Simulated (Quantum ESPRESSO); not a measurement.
## AgCl (Cmcm): the Cl K absorption edge

What does one-electron theory with a core hole give for the Cl K edge of AgCl (Cmcm)?

Program: Quantum ESPRESSO 7.5. Level of theory: X-ray absorption near-edge structure, plane-wave PAW PBEsol, one-electron final states by a Lanczos continued fraction. Results are calculated unless marked as measured.

Most raw output is cut from this account.

### 1. The structure

The structure is orthorhombic, space group Cmcm (No. 63). Conventional cell: a = 3.742 Å, b = 11.113 Å, c = 3.924 Å, α = 90.00°, β = 90.00°, γ = 90.00°. Nearest to Ag lie 7 Cl at 2.73 to 3.24 Å and 2 Ag at 3.02 Å. Nearest to Cl lie 7 Ag at 2.73 to 3.24 Å. Farther neighbours and most contacts between anions are not listed.

### 2. The field without a hole

A plain self-consistent run shows whether there is a gap, which decides the set-up of the core-hole run.

File scf.in:

```
&control
   calculation='scf', prefix='x', pseudo_dir='../pp', outdir='tmp', tprnfor=.true.
/
&system
   ibrav=0, nat=4, ntyp=3, nbnd=22
   ecutwfc=51, ecutrho=290
   occupations='smearing', smearing='mv', degauss=0.015
/
&electrons
   conv_thr=4.0e-08, electron_maxstep=120
   mixing_beta=0.5
/
ATOMIC_SPECIES
Ag 1.0 Ag.pbesol-n-kjpaw.UPF
Cl3 1.0 Cl.pbesol-nl-kjpaw.UPF
Cl 1.0 Cl.pbesol-nl-kjpaw.UPF
CELL_PARAMETERS angstrom
  1.87090970 -5.55659524 0.00000000
  1.87090970 5.55659524 0.00000000
  0.00000000 0.00000000 3.92403735
ATOMIC_POSITIONS crystal
Ag   0.60344460 0.39655540 0.25000000
Ag   0.39655540 0.60344460 0.75000000
Cl3  0.13455127 0.86544873 0.75000000
Cl   0.86544873 0.13455127 0.25000000
K_POINTS automatic
8 8 7 0 0 0
```

File Ag.pbesol-n-kjpaw.ld1.in:

```
&input
   title='Ag', zed=47., rel=1, iswitch=3, dft='PBESOL',
   config='[Kr] 5s1.5 5p0 4d9.5'
/
&inputp
   file_pseudopw='Ag.pbesol-n-kjpaw.UPF', author='',
   lpaw=.true.,
   pseudotype=3,
   lloc=-1,
   rcloc=2.4,
   which_augfun='PSQ',
   rmatch_augfun_nc=.true.,
   nlcc=.true.,
   new_core_ps=.true.,
   rcore=1.8,
   tm=.true.,
   lgipaw_reconstruction=.true., use_paw_as_gipaw=.true.
/
6
5S  1  0  1.50  0.00  1.60  2.20  0.0
5S  1  0  0.00  6.50  1.60  2.20  0.0
5P  2  1  0.00  0.00  1.60  2.20  0.0
5P  2  1  0.00  6.00  1.60  2.20  0.0
4D  3  2  9.50  0.00  1.60  1.70  0.0
4D  3  2  0.00  0.03  1.60  1.70  0.0
```

File Cl.pbesol-nl-kjpaw.ld1.in:

```
&input
   title='Cl', zed=17., rel=1, iswitch=3, dft='PBESOL',
   config='[Ne] 3s2 3p5 3d-1'
/
&inputp
   file_pseudopw='Cl.pbesol-nl-kjpaw.UPF', author='',
   lpaw=.true.,
   pseudotype=3,
   lloc=2,
   which_augfun='PSQ',
   rmatch_augfun_nc=.true.,
   nlcc=.true.,
   new_core_ps=.true.,
   rcore=1.3,
   tm=.true.,
   lgipaw_reconstruction=.true., use_paw_as_gipaw=.true.
/
5
3S  1  0  2.00  0.00  1.20  1.30  0.0
3S  1  0  0.00  6.20  1.20  1.30  0.0
3P  2  1  5.00  0.00  1.30  1.60  0.0
3P  2  1  0.00  3.20  1.30  1.60  0.0
3D  3  2  0.00  1.50  1.10  1.10  0.0
```

The run is started by

```
> OMP_NUM_THREADS=1 mpirun --oversubscribe --bind-to none -np 4 pw.x -nk 4 -in scf.in > scf.out
```

Elapsed: 27 s, on 4 MPI ranks of Intel Xeon Platinum 8488C (Sapphire Rapids), shared host; peak memory 0.14 GiB.

Absorbing atoms carry a label of their own (element plus a letter or digit), as the spectrum program needs them as separate species.

The mesh shows no gap, so the system is treated as a metal and the core electron is put at the Fermi level (neutral cell).

### 3. Spectrum without a core hole, Cl atom 3

Without a hole the spectrum is the empty density of states of the right symmetry on the absorber, weighted by matrix elements. It needs only the small cell and serves as the baseline.

The absorber has 4 Ag at 2.73 Å, 1 Ag at 2.91 Å and 2 Ag at 3.24 Å (7-fold, site symmetry m2m).

File xspectra.in:

```
&input_xspectra
   calculation='xanes_dipole', edge='K'
   prefix='x', outdir='tmp', xiabs=2, xe0=7.1883
   xonly_plot=.false., x_save_file='xanes.sav'
   xniter=3000, xcheck_conv=20, xerror=0.005
   xcoordcrys=.false., xepsilon(1)=1, xepsilon(2)=0, xepsilon(3)=0
/
&plot
   xnepoint=413, xemin=-10, xemax=45, terminator=.true., cut_occ_states=.true.
   xgamma=0.4
/
&pseudos
   filecore='../Cl.wfc'
/
&cut_occ
   cut_desmooth=0.1, cut_stepl=0.05, cut_stepu=0.05, cut_ierror=1e-5
/
8 8 8 0 0 0
```

The run is started by

```
> OMP_NUM_THREADS=1 mpirun --oversubscribe --bind-to none -np 4 xspectra.x -nk 4 -in xspectra.in > xspectra.out
```

Elapsed: 4.5 min, on 4 MPI ranks; peak memory 0.11 GiB.

The Cl K spectrum, Cl atom 3, no core hole (energy from the energy zero of the input (xe0, at the border of filled and empty states); intensity scaled to a mean of 1 over the first 20 eV; the points at xe0, where the cut of filled states can leave a spike, are interpolated; polarised curves are means over the symmetry-equivalent atoms):

| E (eV) | isotropic | ε ∥ x | ε ∥ y | ε ∥ z |
| --- | --- | --- | --- | --- |
| -2.0 | 0.04 | 0.05 | 0.04 | 0.04 |
| -1.5 | 0.05 | 0.06 | 0.05 | 0.05 |
| -1.0 | 0.06 | 0.07 | 0.06 | 0.06 |
| -0.5 | 0.08 | 0.10 | 0.08 | 0.08 |
| 0.0 | 0.13 | 0.15 | 0.13 | 0.11 |
| 0.5 | 0.20 | 0.23 | 0.21 | 0.17 |
| 1.0 | 0.34 | 0.38 | 0.37 | 0.27 |
| 1.5 | 0.57 | 0.66 | 0.61 | 0.43 |
| 2.0 | 0.97 | 1.37 | 0.83 | 0.70 |
| 2.5 | 1.46 | 2.39 | 0.93 | 1.06 |
| 3.0 | 1.27 | 1.77 | 0.83 | 1.21 |
| 3.5 | 1.00 | 1.00 | 0.74 | 1.27 |
| 4.0 | 0.94 | 0.82 | 0.67 | 1.33 |
| 4.5 | 0.91 | 0.80 | 0.63 | 1.29 |
| 5.0 | 0.75 | 0.63 | 0.64 | 0.99 |
| 5.5 | 0.96 | 0.75 | 0.93 | 1.19 |
| 6.0 | 1.23 | 1.04 | 1.33 | 1.31 |
| 6.5 | 1.43 | 1.28 | 1.52 | 1.50 |
| 7.0 | 1.62 | 1.54 | 1.63 | 1.70 |
| 7.5 | 1.87 | 1.81 | 1.79 | 2.00 |
| 8.0 | 2.31 | 2.36 | 1.75 | 2.81 |
| 8.5 | 2.43 | 2.71 | 1.72 | 2.86 |
| 9.0 | 1.75 | 2.05 | 1.37 | 1.82 |
| 9.5 | 0.98 | 1.17 | 0.88 | 0.90 |
| 10.0 | 0.67 | 0.73 | 0.67 | 0.60 |
| 10.5 | 0.59 | 0.60 | 0.60 | 0.55 |
| 11.0 | 0.56 | 0.62 | 0.53 | 0.53 |
| 11.5 | 0.56 | 0.68 | 0.50 | 0.50 |
| 12.0 | 0.58 | 0.72 | 0.52 | 0.49 |
| 12.5 | 0.67 | 0.79 | 0.64 | 0.58 |
| 13.0 | 0.67 | 0.74 | 0.68 | 0.61 |
| 13.5 | 0.65 | 0.59 | 0.70 | 0.66 |
| 14.0 | 0.68 | 0.55 | 0.75 | 0.75 |
| 14.5 | 0.63 | 0.50 | 0.73 | 0.67 |
| 15.0 | 0.61 | 0.51 | 0.65 | 0.66 |
| 15.5 | 0.63 | 0.54 | 0.65 | 0.70 |
| 16.0 | 0.76 | 0.66 | 0.74 | 0.90 |
| 16.5 | 0.90 | 0.82 | 0.83 | 1.06 |
| 17.0 | 1.01 | 0.97 | 1.00 | 1.06 |
| 17.5 | 1.09 | 1.03 | 1.22 | 1.03 |
| 18.0 | 1.28 | 1.33 | 1.45 | 1.08 |
| 18.5 | 1.39 | 1.53 | 1.53 | 1.11 |
| 19.0 | 1.33 | 1.40 | 1.54 | 1.05 |
| 19.5 | 1.20 | 1.21 | 1.37 | 1.02 |
| 20.0 | 1.14 | 1.07 | 1.35 | 1.01 |
| 20.5 | 1.15 | 1.04 | 1.32 | 1.08 |
| 21.0 | 1.14 | 1.03 | 1.28 | 1.12 |
| 21.5 | 1.19 | 1.04 | 1.46 | 1.07 |
| 22.0 | 1.20 | 1.15 | 1.44 | 1.01 |
| 22.5 | 1.17 | 1.15 | 1.43 | 0.93 |
| 23.0 | 1.09 | 1.08 | 1.32 | 0.88 |
| 23.5 | 1.04 | 1.00 | 1.18 | 0.95 |
| 24.0 | 1.00 | 0.96 | 1.09 | 0.94 |
| 24.5 | 0.95 | 0.88 | 1.06 | 0.90 |
| 25.0 | 0.94 | 0.94 | 1.00 | 0.88 |
| 25.5 | 0.95 | 0.98 | 0.96 | 0.92 |
| 26.0 | 1.06 | 1.06 | 1.06 | 1.06 |
| 26.5 | 1.09 | 1.03 | 1.06 | 1.18 |
| 27.0 | 1.11 | 1.03 | 1.03 | 1.26 |
| 27.5 | 1.18 | 1.09 | 0.96 | 1.50 |
| 28.0 | 1.33 | 1.33 | 0.96 | 1.71 |
| 28.5 | 1.44 | 1.56 | 0.97 | 1.80 |
| 29.0 | 1.48 | 1.60 | 1.07 | 1.77 |
| 29.5 | 1.48 | 1.56 | 1.12 | 1.75 |
| 30.0 | 1.36 | 1.52 | 1.04 | 1.52 |
| 30.5 | 1.21 | 1.45 | 0.95 | 1.25 |
| 31.0 | 1.13 | 1.48 | 0.87 | 1.05 |
| 31.5 | 1.04 | 1.15 | 0.98 | 0.99 |
| 32.0 | 1.05 | 1.05 | 1.10 | 0.99 |

Main maxima below 24 eV (height): 2.7 eV (1.54), 8.4 eV (2.47), 12.7 eV (0.70), 18.7 eV (1.41) and 21.9 eV (1.20). A K edge sees empty p states on the absorber.

### 4. Another broadening

The final state's lifetime shortens with energy, so measured features broaden above the edge; the saved Lanczos coefficients are redrawn with a width that grows.

File xspectra_plot.in:

```
&input_xspectra
   calculation='xanes_dipole', edge='K'
   prefix='x', outdir='tmp', xiabs=2, xe0=7.1883
   xonly_plot=.true., x_save_file='xanes.sav'
   xniter=3000, xcheck_conv=20, xerror=0.005
   xcoordcrys=.false., xepsilon(1)=1, xepsilon(2)=0, xepsilon(3)=0
/
&plot
   xnepoint=413, xemin=-10, xemax=45, terminator=.true., cut_occ_states=.true.
   gamma_mode='variable', gamma_energy(1)=4, gamma_energy(2)=25, gamma_value(1)=0.32, gamma_value(2)=2.5
/
&pseudos
   filecore='../Cl.wfc'
/
&cut_occ
   cut_desmooth=0.1, cut_stepl=0.05, cut_stepu=0.05, cut_ierror=1e-5
/
8 8 8 0 0 0
```

The run is started by

```
> OMP_NUM_THREADS=1 xspectra.x -in xspectra_plot.in > xspectra_plot.out
```

Elapsed: 17 s, on 1 MPI rank; peak memory 0.07 GiB.

With a Lorentzian half width 0.32 eV up to 4 eV, rising linearly to 2.5 eV at 25 eV, the maxima are 2.7 eV (1.72), 4.3 eV (0.99), 8.2 eV (2.01) and 19.1 eV (1.12).

### 5. Reference energy of the supercell

The photon energy needs a difference of total energies, so the cell and mesh of the coming hole run are first run without a hole.

File scf.in:

```
&control
   calculation='scf', prefix='x', pseudo_dir='../pp', outdir='tmp', tprnfor=.true.
/
&system
   ibrav=0, nat=8, ntyp=2, nbnd=44
   ecutwfc=51, ecutrho=290
   occupations='smearing', smearing='mv', degauss=0.015
/
&electrons
   conv_thr=8.0e-08, electron_maxstep=120
   mixing_beta=0.5
/
ATOMIC_SPECIES
Ag 1.0 Ag.pbesol-n-kjpaw.UPF
Cl 1.0 Cl.pbesol-nl-kjpaw.UPF
CELL_PARAMETERS angstrom
  3.74181941 0.00000000 3.92403735
  -3.74181941 0.00000000 3.92403735
  1.87090970 -5.55659524 0.00000000
ATOMIC_POSITIONS crystal
Ag   0.32327770 0.92672230 0.20688920
Ag   0.82327770 0.42672230 0.20688920
Ag   0.67672230 0.07327770 0.79311080
Ag   0.17672230 0.57327770 0.79311080
Cl   0.80772436 0.94227564 0.26910254
Cl   0.30772437 0.44227564 0.26910254
Cl   0.19227564 0.05772436 0.73089746
Cl   0.69227564 0.55772436 0.73089746
K_POINTS automatic
5 5 5 0 0 0
```

The run is started by

```
> OMP_NUM_THREADS=1 mpirun --oversubscribe --bind-to none -np 4 pw.x -nk 4 -in scf.in > scf.out
```

It took 79 s on 4 MPI ranks; peak memory 0.27 GiB.

Reference energy: -628524.444 eV with the cores included.

### 6. The atom with a core hole

The frozen core must hold the hole, so the absorber gets a data set of its own.

File Cl.pbesol-nl-kjpaw-1sch.ld1.in:

```
&input
   title='Cl', zed=17., rel=1, iswitch=3, dft='PBESOL',
   config='1s1 2s2 2p6 3s2 3p6 3d-1'
/
&inputp
   file_pseudopw='Cl.pbesol-nl-kjpaw-1sch.UPF', author='',
   lpaw=.true.,
   pseudotype=3,
   lloc=2,
   which_augfun='PSQ',
   rmatch_augfun_nc=.true.,
   nlcc=.true.,
   new_core_ps=.true.,
   rcore=1.3,
   tm=.true.,
   zval=8,
   lgipaw_reconstruction=.true., use_paw_as_gipaw=.true.
/
5
3S  1  0  2.00  0.00  1.20  1.30  0.0
3S  1  0  0.00  6.20  1.20  1.30  0.0
3P  2  1  6.00  0.00  1.30  1.60  0.0
3P  2  1  0.00  3.20  1.30  1.60  0.0
3D  3  2  0.00  1.50  1.10  1.10  0.0
```

The run is started by

```
> ld1.x < Cl.pbesol-nl-kjpaw-1sch.ld1.in > Cl.pbesol-nl-kjpaw-1sch.ld1.out
```

The job ended after 0.79 s (1 MPI rank; peak memory 0.13 GiB).

Removing the core electron and adding it to the valence shell costs the free atom 2825.6 eV.

### 7. Supercell with XCH, Cl atom 3

The holes are 5.4 Å apart. The excited electron is kept in the cell, where it fills the lowest empty states and screens the hole.

Changes to scf.in since step 5:

```diff
@@ -4,3 +4,3 @@
 &system
-   ibrav=0, nat=8, ntyp=2, nbnd=44
+   ibrav=0, nat=8, ntyp=3, nbnd=45
    ecutwfc=51, ecutrho=290
@@ -14,2 +14,3 @@
 Ag 1.0 Ag.pbesol-n-kjpaw.UPF
+Cl0 1.0 Cl.pbesol-nl-kjpaw-1sch.UPF
 Cl 1.0 Cl.pbesol-nl-kjpaw.UPF
@@ -24,3 +25,3 @@
 Ag   0.17672230 0.57327770 0.79311080
-Cl   0.80772436 0.94227564 0.26910254
+Cl0  0.80772436 0.94227564 0.26910254
 Cl   0.30772437 0.44227564 0.26910254
```

The run is started by

```
> OMP_NUM_THREADS=1 mpirun --oversubscribe --bind-to none -np 4 pw.x -nk 4 -in scf.in > scf.out
```

Run time: 50 s. Hardware: 4 MPI ranks; peak memory 0.25 GiB.

Energy with the hole: -625693.159 eV, cores included.

### 8. Spectrum with XCH, Cl atom 3

The Lanczos recursion gives the spectrum without computing empty bands; each polarisation needs a run of its own on the full k mesh. xe0 is set between filled and empty states, and states below it are cut, here at the Fermi level, which holds the excited electron. The file of filecore holds the core orbital, taken from the hole-free data set.

Changes to xspectra.in since step 3:

```diff
@@ -2,3 +2,3 @@
    calculation='xanes_dipole', edge='K'
-   prefix='x', outdir='tmp', xiabs=2, xe0=7.1883
+   prefix='x', outdir='tmp', xiabs=2, xe0=9.1365
    xonly_plot=.false., x_save_file='xanes.sav'
@@ -17,2 +17,2 @@
 /
-8 8 8 0 0 0
+6 6 6 0 0 0
```

xspectra_1.in, as its differences from xspectra.in of step 8:

```diff
@@ -5,3 +5,3 @@
    xniter=3000, xcheck_conv=20, xerror=0.005
-   xcoordcrys=.false., xepsilon(1)=1, xepsilon(2)=0, xepsilon(3)=0
+   xcoordcrys=.false., xepsilon(1)=0, xepsilon(2)=1, xepsilon(3)=0
 /
```

xspectra_2.in, as its differences from xspectra_1.in of step 8:

```diff
@@ -5,3 +5,3 @@
    xniter=3000, xcheck_conv=20, xerror=0.005
-   xcoordcrys=.false., xepsilon(1)=0, xepsilon(2)=1, xepsilon(3)=0
+   xcoordcrys=.false., xepsilon(1)=0, xepsilon(2)=0, xepsilon(3)=1
 /
```

The run is started by

```
> OMP_NUM_THREADS=1 mpirun --oversubscribe --bind-to none -np 4 xspectra.x -nk 4 -in xspectra.in > xspectra.out
```

Elapsed: 4.9 min, on 4 MPI ranks; peak memory 0.15 GiB; 20 min of CPU time.

The Cl K spectrum, Cl atom 3, excited-electron core hole (neutral cell) (energy from the energy zero of the input (xe0, at the border of filled and empty states); intensity scaled to a mean of 1 over the first 20 eV; the points at xe0, where the cut of filled states can leave a spike, are interpolated; polarised curves are means over the symmetry-equivalent atoms):

| E (eV) | isotropic | ε ∥ x | ε ∥ y | ε ∥ z |
| --- | --- | --- | --- | --- |
| -2.0 | 0.07 | 0.08 | 0.05 | 0.07 |
| -1.5 | 0.09 | 0.11 | 0.06 | 0.09 |
| -1.0 | 0.13 | 0.17 | 0.09 | 0.13 |
| -0.5 | 0.23 | 0.34 | 0.14 | 0.22 |
| 0.0 | 0.60 | 0.96 | 0.31 | 0.52 |
| 0.5 | 0.93 | 1.49 | 0.53 | 0.78 |
| 1.0 | 0.81 | 0.97 | 0.60 | 0.85 |
| 1.5 | 0.72 | 0.63 | 0.61 | 0.94 |
| 2.0 | 0.75 | 0.52 | 0.62 | 1.09 |
| 2.5 | 0.70 | 0.52 | 0.61 | 0.98 |
| 3.0 | 0.78 | 0.60 | 0.75 | 1.00 |
| 3.5 | 1.07 | 0.88 | 1.14 | 1.18 |
| 4.0 | 1.34 | 1.17 | 1.47 | 1.36 |
| 4.5 | 1.59 | 1.51 | 1.53 | 1.73 |
| 5.0 | 1.85 | 1.87 | 1.44 | 2.25 |
| 5.5 | 2.07 | 2.30 | 1.29 | 2.61 |
| 6.0 | 1.92 | 2.29 | 1.24 | 2.24 |
| 6.5 | 1.29 | 1.49 | 1.22 | 1.15 |
| 7.0 | 0.81 | 0.94 | 0.88 | 0.60 |
| 7.5 | 0.53 | 0.60 | 0.60 | 0.38 |
| 8.0 | 0.44 | 0.46 | 0.53 | 0.32 |
| 8.5 | 0.43 | 0.44 | 0.52 | 0.34 |
| 9.0 | 0.45 | 0.50 | 0.49 | 0.36 |
| 9.5 | 0.48 | 0.57 | 0.48 | 0.38 |
| 10.0 | 0.51 | 0.57 | 0.55 | 0.41 |
| 10.5 | 0.60 | 0.62 | 0.67 | 0.51 |
| 11.0 | 0.62 | 0.52 | 0.73 | 0.62 |
| 11.5 | 0.62 | 0.47 | 0.72 | 0.68 |
| 12.0 | 0.68 | 0.49 | 0.83 | 0.71 |
| 12.5 | 0.67 | 0.53 | 0.79 | 0.69 |
| 13.0 | 0.67 | 0.59 | 0.69 | 0.73 |
| 13.5 | 0.78 | 0.72 | 0.78 | 0.85 |
| 14.0 | 0.97 | 0.88 | 0.89 | 1.14 |
| 14.5 | 1.10 | 1.11 | 1.01 | 1.20 |
| 15.0 | 1.24 | 1.24 | 1.29 | 1.17 |
| 15.5 | 1.40 | 1.44 | 1.58 | 1.19 |
| 16.0 | 1.44 | 1.53 | 1.64 | 1.16 |
| 16.5 | 1.44 | 1.54 | 1.71 | 1.09 |
| 17.0 | 1.33 | 1.31 | 1.59 | 1.08 |
| 17.5 | 1.26 | 1.20 | 1.48 | 1.10 |
| 18.0 | 1.21 | 1.05 | 1.51 | 1.06 |
| 18.5 | 1.20 | 1.08 | 1.39 | 1.13 |
| 19.0 | 1.20 | 1.09 | 1.34 | 1.15 |
| 19.5 | 1.23 | 1.08 | 1.41 | 1.19 |
| 20.0 | 1.19 | 1.08 | 1.37 | 1.11 |
| 20.5 | 1.17 | 1.17 | 1.29 | 1.04 |
| 21.0 | 1.08 | 1.14 | 1.16 | 0.93 |
| 21.5 | 1.02 | 1.10 | 1.05 | 0.92 |
| 22.0 | 1.03 | 1.09 | 1.00 | 1.01 |
| 22.5 | 1.02 | 1.01 | 1.01 | 1.05 |
| 23.0 | 0.99 | 0.96 | 0.96 | 1.04 |
| 23.5 | 1.07 | 1.03 | 0.96 | 1.23 |
| 24.0 | 1.18 | 1.16 | 0.99 | 1.40 |
| 24.5 | 1.25 | 1.20 | 1.06 | 1.48 |
| 25.0 | 1.28 | 1.23 | 1.02 | 1.58 |
| 25.5 | 1.40 | 1.35 | 1.00 | 1.84 |
| 26.0 | 1.55 | 1.69 | 1.03 | 1.94 |
| 26.5 | 1.57 | 1.87 | 1.08 | 1.75 |
| 27.0 | 1.45 | 1.63 | 1.11 | 1.60 |
| 27.5 | 1.31 | 1.43 | 1.09 | 1.41 |
| 28.0 | 1.18 | 1.32 | 1.00 | 1.21 |
| 28.5 | 1.09 | 1.33 | 0.90 | 1.03 |
| 29.0 | 1.09 | 1.27 | 1.03 | 0.98 |
| 29.5 | 1.08 | 1.06 | 1.17 | 1.01 |
| 30.0 | 1.05 | 0.96 | 1.15 | 1.04 |
| 30.5 | 1.08 | 1.01 | 1.13 | 1.11 |
| 31.0 | 1.09 | 1.04 | 1.08 | 1.14 |
| 31.5 | 1.10 | 1.05 | 1.08 | 1.17 |
| 32.0 | 1.06 | 0.97 | 1.07 | 1.14 |

Main maxima below 24 eV (height): 0.5 eV (0.95), 5.6 eV (2.10), 15.9 eV (1.45) and 19.4 eV (1.23). 

The total-energy difference is 2831.28 eV. One term is added: -17.92 eV, since the hole is spin-paired here and a spin-polarised one costs that much less in the free atom (computed apart). The photon energy is then 2813.36 eV. The functional leaves an error in such absolute values: in the free atom PBEsol prices this hole 4.7 eV below PBE (computed apart), and PBE is itself good to a few eV.

[end of part 1 of 2]

[Logs are printed without paths, hosts, clocks, repeated set-up lines and the standing remarks that a program may print on its own settings, such as how far it seeks lower states.]

[Hosts, paths, dates, database ids (printed as entryN), source tags and the programs' standing remarks are cut or masked in the printed files.]

[Lists of maxima count a maximum above −3 eV only where it reaches 4 % of the highest in the window and stands out from its surroundings by 2 % of it (1.5 % where it reaches 55 %); shoulders and weaker maxima are passed over, and of the rest the first, up to two pre-edge ones and the few strongest are named.]
